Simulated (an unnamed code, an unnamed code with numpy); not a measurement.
# Cs2O: doping and the phonons, part 3 of 3

Aim: how do added electrons or holes change the phonons of Cs2O? The cell was relaxed beforehand at this level; its volume lies 9.5 % under that of the starting entry.

unnamed code; DFT LDA, scalar-relativistic, plane waves, PAW.

So far. Step 9 (Self-consistent run, charge 0 e/cell): At this level the gap is 1.30 eV on the k-mesh of the self-consistent run, which can miss the band edges. The relaxed cell has a = 4.004, c = 19.421 Å (conventional setting).

## 15. Ground state, charge 0.45 e/cell

Contents of input.yaml:

```yaml
crystal:
  lattice:
    - [2.0021225786, 1.1559258392, 6.4737182453]
    - [-2.0021225786, 1.1559258392, 6.4737182453]
    - [0.0, -2.3118521898, 6.473718154]
  atoms:
    - { symbol: Cs, position: [0.2555434073, 0.2555434073, 0.2555434073] }
    - { symbol: Cs, position: [0.7444565927, 0.7444565927, 0.7444565927] }
    - { symbol: O, position: [1.0, 0.0, 0.0] }
total_charge: 0.45
kpoints:
  mp_grid: { grid: [12, 12, 12] }
hamiltonian:
  xc: lda
scf:
  occupations: { method: fermi_dirac, width: 0.1 }
  n_extra_bands: 9
output:
  forces: true
  stress: true
  eigenvalues: true
  populations: true
```

Started as:

```
$ dft run input.yaml --threads 4 --pin off --max-ram 8192MiB --backend cpu --events-out ev --progress --plain --runs-dir out
```

Numbers of over 12 decimals in the logs are rounded to 6 here.

Output:

```text
[...]
Crystal: 3 atoms, lattice volume = 89.893 Å³
Basis set: ecut = 420 eV, 1761 PW (Γ), FFT grids on a1−a3, a2−a3, a3
Bands: 21, of which v1, the nominal top of the filled ones, is band 12 counted from 1 (11 counted from 0)
Symmetry: 12 space group operations
[...]
k-points: 189 of 1728
[...]
k-point 2: bands = [... 8 lower, -0.4479, 5.3347, 5.5306, 5.5334, 8.9876, 10.6362, 11.3621, 12.0366, ... 5 higher]
  k-point 188: bands = [... 8 lower, -0.5117, 5.1200, 5.4198, 5.4198, 9.5789, 9.9708, 11.3736, 12.4230, ... 5 higher]
--- Löwdin populations: 3 sites ---
  site symbol       q [e]
     0     Cs      8.0760
     1     Cs      8.0760
     2      O      7.0707
  spilling = 0.013894 (of n_electrons = 23.550000)
[key lines of the parts left out:]
SCF converged after 8 iterations
Free energy (F): -11568.843597 eV
Fermi energy:    6.064815 eV
P = ⅓ Tr σ = 4.7081 GPa (47.081 kbar)
```

The job ended after 6.4 s (4 threads of Arm Neoverse V1, shared host; peak memory 0.58 GiB).

## 16. Phonons, charge 0.45 e/cell

input.yaml: that of step 15 with these lines changed.

```diff
@@ -18,5 +18,4 @@
 output:
-  forces: true
-  stress: true
   eigenvalues: true
-  populations: true
+phonons:
+  method: dfpt
```

Output:

```text
[...]
Crystal: 3 atoms, lattice volume = 89.893 Å³
Basis set: ecut = 420 eV, 1761 PW (Γ), exchange–correlation on 96×96×96 points (8 copies of the dense FFT grid, shifted against one another)
Bands: 21, of which v1, the nominal top of the filled ones, is band 12 counted from 1 (11 counted from 0)
Symmetry: 12 space group operations
k-points: 476 of 1728 (irreducible under 2 space group operations, time reversal used)
[...]
k-point 2: bands = [... 8 lower, -0.4479, 5.3347, 5.5306, 5.5334, 8.9876, 10.6362, 11.3621, 12.0366, ... 5 higher]
  k-point 475: bands = [... 8 lower, -0.5116, 5.1200, 5.4199, 5.4199, 9.5789, 9.9708, 11.3736, 12.4230, ... 5 higher]
[...]
ASR residual: 3.979e-5 → 0.000e0 eV/Å²; symmetrization residual: 6.550e-6 eV/Å²
  ASR residual per site (eV/Å²): 4.94e-6 4.94e-6 3.98e-5
  Γ frequencies (cm⁻¹): 0.00 0.00 0.00 49.30 49.30 102.08 200.09 200.09 262.90
[...]
[key lines of the parts left out:]
SCF converged after 10 iterations
Free energy (F): -11568.843597 eV
Fermi energy:    6.064845 eV
```

Run time: 2.2 min. Hardware: 4 threads; peak memory 3 GiB; 8.4 min of CPU time.

## 17. The series

This step: DFT LDA, scalar-relativistic, plane waves, PAW (unnamed code with numpy post-processing).

At the cell of the ground state; adiabatic phonons, no LO-TO term. Series, by row:

```
cell charge x on a uniform background (positive: holes) (e/cell)  carriers (cm^-3)  pressure change (GPa)  gap between the band sets (eV)  Fermi level - valence top (eV)  largest force component (eV/Å)  highest Γ mode (cm⁻¹)  lowest optical Γ mode (cm⁻¹)  lowest mode off Γ (cm⁻¹)
                                                           -0.45           5.01e21                 -1.453                           1.323                           2.502                          0.2112                  257.2                          49.4                         -
                                                           -0.18           2.00e21                 -0.413                           1.301                            2.22                          0.0785                  284.6                          52.8                         -
                                                           -0.06           6.67e20                 -0.119                           1.298                           1.895                          0.0234                  295.1                          53.9                         -
                                                               0                 0                      0                           1.298                               -                         1.00e-4                  298.8                          54.2                         -
                                                            0.06           6.67e20                  0.622                             1.4                          0.1708                          0.0052                  294.5                          52.6                         -
                                                            0.18           2.00e21                  1.871                           1.613                          0.0527                          0.0117                  285.5                          50.6                         -
                                                            0.45           5.01e21                  4.708                            2.15                         -0.0566                          0.0065                  262.9                          49.3                         -
```

The frequency by cell charge x on a uniform background (positive: holes):

```csv
cell charge x on a uniform background (positive: holes) (e/cell),highest Γ mode (cm⁻¹),lowest optical Γ mode (cm⁻¹)
-0.450,257,49.4
-0.180,285,52.8
-0.060,295,53.9
0.000,299,54.2
0.060,294,52.6
0.180,286,50.6
0.450,263,49.3
```

## 18. Outcome

```
cell charge x on a uniform background (positive: holes) (e/cell), first and last : -0.45 and 0.45
pressure change (GPa), first and last                                            : -1.453 and 4.708
gap between the band sets (eV), first and last                                   : 1.323 and 2.150
Fermi level - valence top (eV), first and last                                   : 2.502 and -0.0566
largest force component (eV/Å), first and last                                   : 0.2112 and 0.0065
highest Γ mode (cm⁻¹), first and last                                            : 257.2 and 262.9
lowest optical Γ mode (cm⁻¹), first and last                                     : 49.4 and 49.3
```

What this shows: With electrons at 5.0e21 cm⁻³ the highest zone-centre frequency falls by 13.9 %. With holes at 5.0e21 cm⁻³ the highest zone-centre frequency falls by 12.0 %. The highest zone-centre frequency goes from 299 to 263 cm⁻¹ at the last point. Frequencies are ranked by size, not followed by pattern, so where modes cross a single mode can soften far more than these figures show. In the members of the series only the zone centre was solved for the phonons. The ions stay at the places of the neutral crystal. The added charge is neutralised by a uniform background, so no dopant atoms are present, and the pressure of such a cell depends on that convention. Spin–orbit coupling is left out, which can shift and split bands of the heavier elements.

[Launcher and loader lines and one remark on files are left out of these logs.]

[Logs are printed without paths, hosts, clocks, repeated set-up lines and the standing remarks that a program may print on its own settings, such as how far it seeks lower states.]

[Hosts, paths, dates, database ids (printed as entryN), source tags and the programs' standing remarks are cut or masked in the printed files.]
